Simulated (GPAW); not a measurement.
# Monolayer T-HfS2: surface electronic structure

Aim: the bands that angle-resolved photoemission would see on monolayer T-HfS2, and the vacuum level. Spin–orbit coupling is left out of the bands unless a step names it.

Main program and level: GPAW 26.7.0; DFT, PBEsol, PAW datasets of GPAW, plane waves, scalar-relativistic.

### Step 1. Set-up

Symmetry: P-3m1, No. 164, trigonal system. The conventional cell has a = 3.640 Å, b = 3.640 Å, c = 6.056 Å, α = 90.00°, β = 90.00°, γ = 120.00°. Nearest to Hf lie 6 S at 2.54 Å. Nearest to S lie 3 Hf at 2.54 Å. Farther neighbours and most contacts between anions are not listed.

As a file:

```cif
data_structure
_symmetry_space_group_name_H-M 'P-3m1'
_symmetry_Int_Tables_number 164
_cell_length_a 3.6397
_cell_length_b 3.6397
_cell_length_c 6.0556
_cell_angle_alpha 90.000
_cell_angle_beta 90.000
_cell_angle_gamma 120.000
_cell_volume 69.47
loop_
_atom_site_label
_atom_site_type_symbol
_atom_site_symmetry_multiplicity
_atom_site_Wyckoff_symbol
_atom_site_fract_x
_atom_site_fract_y
_atom_site_fract_z
_atom_site_occupancy
Hf1 Hf 1 a 0.00000 0.00000 0.00000 1
S1 S 2 d 0.33333 0.66667 0.23605 1
```

### Step 2. The crystal that the slab is cut from

The crystal itself, as given and without relaxation, is the reference for what the surface changes.

run.py

```python
import json
import numpy as np
from ase import Atoms
from ase.parallel import paropen
from gpaw import GPAW, PW, FermiDirac, Mixer, MixerDif, setup_paths

setup_paths.insert(0, '.')
atoms = Atoms(['Hf', 'S', 'S'],
              cell=[[3.639664, 0.0, 0.0], [-1.819832, 3.152042, 0.0], [0.0, 0.0, 6.055562]],
              scaled_positions=[[0.0, 0.0, 0.0], [0.333333, 0.666667, 0.236048], [0.666667, 0.333333, 0.763952]],
              pbc=(True, True, True))
params = dict(mode=PW(420),
              xc='PBEsol',
              kpts={'size': (6, 6, 4), 'gamma': True},
              occupations=FermiDirac(0.02),
              nbands=-4,
              maxiter=200,
              txt='gs.txt')
atoms.calc = calc = GPAW(**params)
atoms.get_potential_energy()
ef = calc.get_fermi_level()
nk, ns = len(calc.get_ibz_k_points()), calc.get_number_of_spins()
out = dict(free=atoms.get_potential_energy(force_consistent=True), ef=ef, nel=calc.get_number_of_electrons(), cell=atoms.cell[:], frac=atoms.get_scaled_positions(wrap=False),
           eig=[[calc.get_eigenvalues(k, s) for k in range(nk)] for s in range(ns)], forces=atoms.get_forces(apply_constraint=False))
with paropen('out.json', 'w') as f:
    json.dump(out, f, default=lambda a: a.tolist())
```

Command:

```bash
gpaw-setup -f PBEsol Hf > setup.log
gpaw-setup -f PBEsol S > setup.log
OMP_NUM_THREADS=1 mpirun -n 4 gpaw python run.py > run.log
```

Numbers of over 12 decimals in the logs are rounded to 6 here.

The program printed:

```text
__  _  _
 | _ |_)|_||  |
 |__||  | ||/\| - 26.7.0

units:  Angstrom and eV
cores:  4
OpenMP: True

Versions:

Paths:

Git-hashes:

OMP_NUM_THREADS: 1

Environment variables:
  GPAW_CPUPY:          False
  GPAW_DEBUG:          False
  GPAW_MPI_BACKEND:    cgpaw
  GPAW_MPI_OPTIONS:    None
  GPAW_NO_C_EXTENSION: False
  GPAW_NO_GPU_MPI:     False
  GPAW_TRACE:          False
  GPAW_USE_GPUS:       False

Input parameters:
  mode=PW(ecut=420.0),
  kpts=MonkhorstPack(size=(6, 6, 4), gamma=True),
  maxiter=200,
  nbands=-4,
  occupations=Occupations(name='fermi-dirac', width=0.02, fixmagmom=False),
  xc=XC(name='PBEsol')

Diagonalizing LCAO Hamiltonian
Converting LCAO to pw mode

            S

        S

       Hf

Atoms  # Å, Bohr magnetons
|   | symbol |         x |        y |        z |    initial magnetic moments |
|---|--------|-----------|----------|----------|-----------------------------|
| 0 |     Hf |  0.000000 | 0.000000 | 0.000000 | ( 0.0000,  0.0000,  0.0000) |
| 1 |      S | -0.000002 | 2.101362 | 1.429403 | ( 0.0000,  0.0000,  0.0000) |
| 2 |      S |  1.819834 | 1.050680 | 4.626159 | ( 0.0000,  0.0000,  0.0000) |

Unit cell  # Å
| periodic |         x |        y |        z |  lengths |     angles |
|----------|-----------|----------|----------|----------|------------|
|      yes |  3.639664 | 0.000000 | 0.000000 | 3.639664 |  90.000000 |
|      yes | -1.819832 | 3.152042 | 0.000000 | 3.639664 |  90.000000 |
|      yes |  0.000000 | 0.000000 | 6.055562 | 6.055562 | 119.999996 |

Number of symmetries: 2
Symmetry operations  # r_c * U_cc + t_c -> r_c
|   | kind |            matrix            |
|---|------|------------------------------|
| 0 |  E   |  1, 0, 0,  0, 1, 0,  0, 0, 1 |
| 1 |  i   | -1, 0, 0,  0,-1, 0,  0, 0,-1 |

BZ-sampling:
  Number of BZ points: 144
  Number of IBZ points: 76

  Monkhorst-Pack size: [6, 6, 4]
  Monkhorst-Pack shift: [0.083333, 0.083333, 0.125]

K-points  # in reciprocal-cell coordinates
|     |                                coordinates |     weight |
|-----|--------------------------------------------|------------|
|   0 | (  0.00000000,   0.00000000,   0.00000000) | 0.00694444 |
|   1 | (  0.00000000,   0.00000000,   0.25000000) | 0.01388889 |
|   2 | (  0.00000000,   0.00000000,   0.50000000) | 0.00694444 |
|   3 | (  0.00000000,   0.16666667,  -0.25000000) | 0.01388889 |
|   4 | (  0.00000000,   0.16666667,   0.00000000) | 0.01388889 |
|   5 | (  0.00000000,   0.16666667,   0.25000000) | 0.01388889 |
|   6 | (  0.00000000,   0.16666667,   0.50000000) | 0.01388889 |
|   7 | (  0.00000000,   0.33333333,  -0.25000000) | 0.01388889 |
|   8 | (  0.00000000,   0.33333333,   0.00000000) | 0.01388889 |
|   9 | (  0.00000000,   0.33333333,   0.25000000) | 0.01388889 |
| ... |                                            |            |
|  75 | (  0.50000000,   0.50000000,   0.50000000) | 0.00694444 |

Plane wave coefficients: 1386
Cutoff: 420.0 eV

Spin-components: 1 (collinear spins)
Bands:           16
Projectors:      16
Spin-degeneracy: 2
Datatype:        complex128

  Storage: CPU
  Wave functions: 25_623_552 bytes (6_405_888 per core)
  Projectors: 36_833_856 bytes (9_208_464 per core)

Parallelization:
  kpt:    4
  domain: 1
  band:   1

Density:
  Valence electrons: 24.0
  Components: 1
  Grid points: [18 18 30]
  Charge: 0.0  # |e|

Potential:
  Grid points: [18 18 30]

species:
  Hf:
    name:    Hafnium
    Z:       72.0
    valence: 12
    core:    60
    charge:  0.0  # [|e|]
    compensation charges:
      type: gauss
      rc: 0.41  # [Å]
      lmax: 2
    cutoffs:
      filter: 2.36  # [Å]
      core: 4.02  # [Å]
    projectors
    | kind |    occ | energy [eV] | rcut [Å] |
    |------|--------|-------------|----------|
    |   5s |  2.000 |     -66.855 |    1.397 |
    |   6s |  2.000 |      -5.120 |    1.397 |
    |   5p |  6.000 |     -35.615 |    1.307 |
    |   6p |  0.000 |      -1.375 |    1.307 |
    |   5d |  2.000 |      -2.724 |    1.334 |
    |    d |        |      24.487 |    1.334 |

    Using partial waves for Hf as LCAO basis

  S:
    name:    Sulfur
    Z:       16.0
    valence: 6
    core:    10
    charge:  0.0  # [|e|]
    compensation charges:
      type: gauss
      rc: 0.24  # [Å]
      lmax: 2
    cutoffs:
      filter: 1.77  # [Å]
      core: 1.66  # [Å]
    projectors
    | kind |    occ | energy [eV] | rcut [Å] |
    |------|--------|-------------|----------|
    |   3s |  2.000 |     -17.192 |    0.974 |
    |   3p |  4.000 |      -6.978 |    0.979 |
    |    s |        |      10.020 |    0.974 |
    |    p |        |      20.234 |    0.979 |
    |    d |        |       0.000 |    0.900 |

    Using partial waves for S as LCAO basis

Reference energy: -431442.773977  # eV

eigensolver:
  PPCG
  Converge bands: occupied
  niter=2

density mixing:
  MSR1-Mixer
  Pratt-step length: 0.05
  Maximum mixing coefficient: 0.75
  Old densities: 10
  SVD Regularization: 0.005
  Good broyden scale: 1.0
  Trust region scale: 1.0
  Backstep threshold: 4.0
  History deletion threshold: 6.0
  Fourier metric: weight=20.0, sigma=0.015

occupation numbers:
  Fermi-Dirac:
    width: 0.0200  # eV

poisson solver:
  ecut: 3360.0  # eV

xc functional:
  name: PBEsol with 2 nearest neighbor stencil

Initialization done in: 0.913 s

convergence criteria:
- Maximum [total energy] change in last 3 cyles: 0.0005 eV / valence electron
- Maximum integral of absolute [dens]ity change: 0.0001 electrons / valence electron
- Maximum integral of absolute [eigenst]ate change: 4e-08 eV^2 / valence electron
maximum number of iterations: 200

SCF iterations
|iter     |     time |      energy | eigst |  dens |
|---------|----------|-------------|-------|-------|
|iter:   1|       0s |  -22.303775 | -0.03 |       |
|iter:   2|       1s |  -22.137045 | -1.51 | -1.03 |
|iter:   3|       1s |  -21.536354 | -0.69 | -1.08 |
|iter:   4|       2s |  -21.525787 | -1.57 | -1.57 |
|iter:   5|       3s |  -21.522626 | -2.87 | -1.85 |
|iter:   6|       3s |  -21.522162c| -3.54 | -2.13 |
|iter:   7|       4s |  -21.522146c| -4.40 | -3.18 |
|iter:   8|       4s |  -21.522147c| -6.11 | -3.71 |
|iter:   9|       5s |  -21.522147c| -7.30 | -4.43c|
|iter:  10|       5s |  -21.522147c| -7.98c| -5.21c|

Converged in 10 steps
SCF loop duration: 5.859 s (0.586 s/step)
Energy contributions relative to reference atoms: (reference = -431442.773977)

Energy contributions:
  Kinetic:          18.032568
  Coulomb:         -20.862132
  Zero:             -0.337271
  External:          0.000000
  Xc:              -18.355312
  Entropy:          -0.000000
  Spinorbit:         0.000000
  ----------------------------
  Free energy:     -21.522147
  Extrapolated:    -21.522147

dipole moment: (-6.619269, -11.464912, -22.025876)  # |e|*Ang

Fermi level: 5.361
Eigenvalues  # (at kpt = [0.000, 0.000, 0.000])
| band index |      eig [eV] | occ [0-2] |
|------------|---------------|-----------|
|          0 |       -57.100 |     2.000 |
|        ... |               |           |
|          4 |        -8.253 |     2.000 |
|          5 |        -6.585 |     2.000 |
|          6 |         0.149 |     2.000 |
|          7 |         1.977 |     2.000 |
|          8 |         1.977 |     2.000 |
|          9 |         4.676 |     2.000 |
|         10 |         4.710 |     2.000 |
|         11 |         4.710 |     2.000 |
|         12 |         6.676 |     0.000 |
|         13 |         6.676 |     0.000 |
|         14 |         7.355 |     0.000 |
|         15 |        10.096 |     0.000 |

Gap: 1.127 eV
Transition (v -> c):
  (s=0, k=0, n=11, [0.00, 0.00, 0.00]) -> (s=0, k=75, n=12, [0.50, 0.50, 0.50])
Direct/indirect transitions are different
Direct gap: 1.893 eV
Transition at: (s=0, k=19, n=11, [0.17, -0.17, 0.00])

Forces  # eV/Ang
|        x |        y |        z |
|----------|----------|----------|
|  0.00000 |  0.00000 |  0.00000 |  # Hf   0
|  0.00001 |  0.00002 |  0.01327 |  # S    1
| -0.00001 | -0.00002 | -0.01327 |  # S    2

Force computation time: 0.045  # s
```

Run time: 8.3 s. Hardware: 4 MPI ranks of Arm Neoverse V2, shared host.

A gap read on the k-mesh alone can miss the band edges.

Numbers from this step:

* free energy: -21.52 eV
* Fermi energy: 5.361 eV
* gap on the k-mesh: 1.127 eV

At this level the gap is 1.13 eV on the k-mesh of the self-consistent run, which can miss the band edges.

### Step 3. Relaxation

System of this step: HfS2. The cell holds 3 atoms: 2 S and 1 Hf. Its edges and angles: a = 3.640 Å, b = 3.640 Å, c = 17.859 Å, α = 90.0°, β = 90.0°, γ = 120.0°. It derives from HfS2. How the cell was made: sheets cut from a layered crystal; 1 sheet. Regions: L1, 1 atom (1 S); L2, 1 atom (1 Hf); L3, 1 atom (1 S). Vacuum lies along c.

The cut or typed positions aren't at rest, and spectra shift with geometry, so the relaxation comes first.

run.py

```python
import json
import numpy as np
from ase import Atoms
from ase.parallel import paropen
from gpaw import GPAW, PW, FermiDirac, Mixer, MixerDif, setup_paths
from ase.constraints import FixAtoms
from ase.optimize import BFGS

setup_paths.insert(0, '.')
atoms = Atoms(['S', 'Hf', 'S'],
              cell=[[3.639664, 0.0, 0.0], [-1.819832, 3.152042, 0.0], [0.0, 0.0, 17.858806]],
              scaled_positions=[[0.333333, 0.666667, 0.580039], [0.0, 0.0, 0.5], [0.666667, 0.333333, 0.419961]],
              pbc=(True, True, True))
params = dict(mode=PW(420),
              xc='PBEsol',
              kpts={'size': (6, 6, 1), 'gamma': True},
              occupations=FermiDirac(0.02),
              nbands=-8,
              maxiter=200,
              txt='gs.txt',
              mixer=Mixer(0.05, 8, 80))
atoms.calc = calc = GPAW(**params)
opt = BFGS(atoms, trajectory='relax.traj', logfile='relax.log')
done = opt.run(fmax=0.03, steps=45)
atoms.get_potential_energy()
ef = calc.get_fermi_level()
nk, ns = len(calc.get_ibz_k_points()), calc.get_number_of_spins()
out = dict(free=atoms.get_potential_energy(force_consistent=True), ef=ef, nel=calc.get_number_of_electrons(), cell=atoms.cell[:], frac=atoms.get_scaled_positions(wrap=False),
           eig=[[calc.get_eigenvalues(k, s) for k in range(nk)] for s in range(ns)], forces=atoms.get_forces(apply_constraint=False), done=bool(done))
out['v'] = calc.get_electrostatic_potential().mean(axis=(0, 1))
with paropen('out.json', 'w') as f:
    json.dump(out, f, default=lambda a: a.tolist())
```

Command:

```bash
gpaw-setup -f PBEsol S > setup.log
gpaw-setup -f PBEsol Hf > setup.log
OMP_NUM_THREADS=1 mpirun -n 4 gpaw python run.py > run.log
```

The program printed:

```text
__  _  _
 | _ |_)|_||  |
 |__||  | ||/\| - 26.7.0

units:  Angstrom and eV
cores:  4
OpenMP: True

Versions:

Paths:

Git-hashes:

OMP_NUM_THREADS: 1

Environment variables:
  GPAW_CPUPY:          False
  GPAW_DEBUG:          False
  GPAW_MPI_BACKEND:    cgpaw
  GPAW_MPI_OPTIONS:    None
  GPAW_NO_C_EXTENSION: False
  GPAW_NO_GPU_MPI:     False
  GPAW_TRACE:          False
  GPAW_USE_GPUS:       False

Input parameters:
  mode=PW(ecut=420.0),
  kpts=MonkhorstPack(size=(6, 6, 1), gamma=True),
  maxiter=200,
  mixer=Pulay(name='pulay', nmaxold=8, beta=0.05, weight=80, sigma=0.015, g_ss=None),
  nbands=-8,
  occupations=Occupations(name='fermi-dirac', width=0.02, fixmagmom=False),
  xc=XC(name='PBEsol')

Diagonalizing LCAO Hamiltonian
Converting LCAO to pw mode

        S

       Hf
            S

Atoms  # Å, Bohr magnetons
|   | symbol |         x |        y |         z |    initial magnetic moments |
|---|--------|-----------|----------|-----------|-----------------------------|
| 0 |      S | -0.000002 | 2.101362 | 10.358804 | ( 0.0000,  0.0000,  0.0000) |
| 1 |     Hf |  0.000000 | 0.000000 |  8.929403 | ( 0.0000,  0.0000,  0.0000) |
| 2 |      S |  1.819834 | 1.050680 |  7.500002 | ( 0.0000,  0.0000,  0.0000) |

Unit cell  # Å
| periodic |         x |        y |         z |   lengths |     angles |
|----------|-----------|----------|-----------|-----------|------------|
|      yes |  3.639664 | 0.000000 |  0.000000 |  3.639664 |  90.000000 |
|      yes | -1.819832 | 3.152042 |  0.000000 |  3.639664 |  90.000000 |
|      yes |  0.000000 | 0.000000 | 17.858806 | 17.858806 | 119.999996 |

Number of symmetries: 2
Symmetry operations  # r_c * U_cc + t_c -> r_c
|   | kind |            matrix            |
|---|------|------------------------------|
| 0 |  E   |  1, 0, 0,  0, 1, 0,  0, 0, 1 |
| 1 |  i   | -1, 0, 0,  0,-1, 0,  0, 0,-1 |

BZ-sampling:
  Number of BZ points: 36
  Number of IBZ points: 20

  Monkhorst-Pack size: [6, 6, 1]
  Monkhorst-Pack shift: [0.083333, 0.083333, 0.0]

K-points  # in reciprocal-cell coordinates
|     |                                coordinates |     weight |
|-----|--------------------------------------------|------------|
|   0 | (  0.00000000,   0.00000000,   0.00000000) | 0.02777778 |
|   1 | (  0.00000000,   0.16666667,   0.00000000) | 0.05555556 |
|   2 | (  0.00000000,   0.33333333,   0.00000000) | 0.05555556 |
|   3 | (  0.00000000,   0.50000000,   0.00000000) | 0.02777778 |
|   4 | (  0.16666667,  -0.33333333,   0.00000000) | 0.05555556 |
|   5 | (  0.16666667,  -0.16666667,   0.00000000) | 0.05555556 |
|   6 | (  0.16666667,   0.00000000,   0.00000000) | 0.05555556 |
|   7 | (  0.16666667,   0.16666667,   0.00000000) | 0.05555556 |
|   8 | (  0.16666667,   0.33333333,   0.00000000) | 0.05555556 |
|   9 | (  0.16666667,   0.50000000,   0.00000000) | 0.05555556 |
| ... |                                            |            |
|  19 | (  0.50000000,   0.50000000,   0.00000000) | 0.02777778 |

Plane wave coefficients: 4056
Cutoff: 420.0 eV

Spin-components: 1 (collinear spins)
Bands:           20
Projectors:      16
Spin-degeneracy: 2
Datatype:        complex128

  Storage: CPU
  Wave functions: 25_107_200 bytes (6_276_800 per core)
  Projectors: 28_873_280 bytes (7_218_320 per core)

Parallelization:
  kpt:    4
  domain: 1
  band:   1

Density:
  Valence electrons: 24.0
  Components: 1
  Grid points: [18 18 90]
  Charge: 0.0  # |e|

Potential:
  Grid points: [18 18 90]

species:
  S:
    name:    Sulfur
    Z:       16.0
    valence: 6
    core:    10
    charge:  0.0  # [|e|]
    compensation charges:
      type: gauss
      rc: 0.24  # [Å]
      lmax: 2
    cutoffs:
      filter: 1.77  # [Å]
      core: 1.66  # [Å]
    projectors
    | kind |    occ | energy [eV] | rcut [Å] |
    |------|--------|-------------|----------|
    |   3s |  2.000 |     -17.192 |    0.974 |
    |   3p |  4.000 |      -6.978 |    0.979 |
    |    s |        |      10.020 |    0.974 |
    |    p |        |      20.234 |    0.979 |
    |    d |        |       0.000 |    0.900 |

    Using partial waves for S as LCAO basis

  Hf:
    name:    Hafnium
    Z:       72.0
    valence: 12
    core:    60
    charge:  0.0  # [|e|]
    compensation charges:
      type: gauss
      rc: 0.41  # [Å]
      lmax: 2
    cutoffs:
      filter: 2.36  # [Å]
      core: 4.02  # [Å]
    projectors
    | kind |    occ | energy [eV] | rcut [Å] |
    |------|--------|-------------|----------|
    |   5s |  2.000 |     -66.855 |    1.397 |
    |   6s |  2.000 |      -5.120 |    1.397 |
    |   5p |  6.000 |     -35.615 |    1.307 |
    |   6p |  0.000 |      -1.375 |    1.307 |
    |   5d |  2.000 |      -2.724 |    1.334 |
    |    d |        |      24.487 |    1.334 |

    Using partial waves for Hf as LCAO basis

Reference energy: -431442.773977  # eV

eigensolver:
  PPCG
  Converge bands: occupied
  niter=2

density mixing:
  Pulay-Mixer
  Linear mixing parameters: 0.05
  Old densities: 8
  Fourier metric: weight=80, sigma=0.015

occupation numbers:
  Fermi-Dirac:
    width: 0.0200  # eV

poisson solver:
  ecut: 3360.0  # eV

xc functional:
  name: PBEsol with 2 nearest neighbor stencil

Initialization done in: 0.804 s

convergence criteria:
- Maximum [total energy] change in last 3 cyles: 0.0005 eV / valence electron
- Maximum integral of absolute [dens]ity change: 0.0001 electrons / valence electron
- Maximum integral of absolute [eigenst]ate change: 4e-08 eV^2 / valence electron
maximum number of iterations: 200

SCF iterations
|iter     |     time |      energy | eigst |  dens |
|---------|----------|-------------|-------|-------|
|iter:   1|       0s |  -22.290439 | -0.04 |       |
|iter:   2|       1s |  -22.122890 | -1.55 | -1.03 |
|iter:   3|       1s |  -21.541460 | -1.35 | -1.08 |
|iter:   4|       2s |  -21.506093 | -2.25 | -1.39 |
|iter:   5|       2s |  -21.489151 | -2.12 | -1.48 |
|iter:   6|       3s |  -21.524137 | -2.35 | -1.73 |
|iter:   7|       4s |  -21.491411 | -2.67 | -1.83 |
|iter:   8|       4s |  -21.490918 | -3.73 | -2.62 |
|iter:   9|       5s |  -21.490433c| -4.10 | -2.75 |
|iter:  10|       6s |  -21.490447c| -4.80 | -3.36 |
|iter:  11|       6s |  -21.490437c| -5.49 | -3.48 |
|iter:  12|       7s |  -21.490437c| -6.11 | -4.05c|
|iter:  13|       7s |  -21.490437c| -6.74 | -4.43c|
|iter:  14|       8s |  -21.490437c| -7.04 | -4.53c|
|iter:  15|       9s |  -21.490437c| -7.62c| -5.32c|

Converged in 15 steps
SCF loop duration: 9.267 s (0.618 s/step)
Energy contributions relative to reference atoms: (reference = -431442.773977)

Energy contributions:
  Kinetic:          18.220684
  Coulomb:         -21.113825
  Zero:             -0.337321
  External:          0.000000
  Xc:              -18.259975
  Entropy:          -0.000000
  Spinorbit:         0.000000
  ----------------------------
  Free energy:     -21.490437
  Extrapolated:    -21.490437

dipole moment: (-6.619604, -11.465493, -0.000071)  # |e|*Ang

Fermi level: -2.071
Eigenvalues  # (at kpt = [0.000, 0.000, 0.000])
| band index |      eig [eV] | occ [0-2] |
|------------|---------------|-----------|
|          0 |       -64.424 |     2.000 |
|        ... |               |           |
|          4 |       -15.474 |     2.000 |
|          5 |       -14.023 |     2.000 |
|          6 |        -6.699 |     2.000 |
|          7 |        -5.320 |     2.000 |
|          8 |        -5.320 |     2.000 |
|          9 |        -3.486 |     2.000 |
|         10 |        -2.639 |     2.000 |
|         11 |        -2.639 |     2.000 |
|         12 |        -0.656 |     0.000 |
|         13 |        -0.656 |     0.000 |
|         14 |         0.151 |     0.000 |
|         15 |         2.727 |     0.000 |
|         16 |         3.142 |     0.000 |
|         17 |         3.142 |     0.000 |
|         18 |         3.308 |     0.000 |
|         19 |         3.905 |     0.000 |

Gap: 1.248 eV
Transition (v -> c):
  (s=0, k=0, n=11, [0.00, 0.00, 0.00]) -> (s=0, k=19, n=12, [0.50, 0.50, 0.00])
Direct/indirect transitions are different
Direct gap: 1.983 eV
Transition at: (s=0, k=0, n=11, [0.00, 0.00, 0.00])

Forces  # eV/Ang
|        x |        y |        z |
|----------|----------|----------|
|  0.00001 |  0.00002 | -0.01465 |  # S    0
|  0.00000 |  0.00000 |  0.00000 |  # Hf   1
| -0.00001 | -0.00002 |  0.01465 |  # S    2

Force computation time: 0.054  # s
```

The job ended after 12 s (4 MPI ranks).

No atom moved by 0.005 Å in the relaxation.

This step gave:

* free energy: -21.49 eV
* Fermi energy: -2.071 eV
* gap on the k-mesh: 1.248 eV
* ionisation potential, upper face: 6.401 eV
* upper vacuum level less the lowest empty level (Kohn–Sham affinity): 5.153 eV
* ionisation potential, lower face: 6.401 eV

(Part 1 of 3 ends here.)

[Logs are printed without paths, hosts, clocks, repeated set-up lines and the standing remarks that a program may print on its own settings, such as how far it seeks lower states.]

[Hosts, paths, dates, database ids (printed as entryN), source tags and the programs' standing remarks are cut or masked in the printed files.]

[Maps of the electrostatic potential energy from the unnamed code leave out the sawtooth potential of an applied field or a dipole correction, so their vacuum need not be flat; work functions include it.]
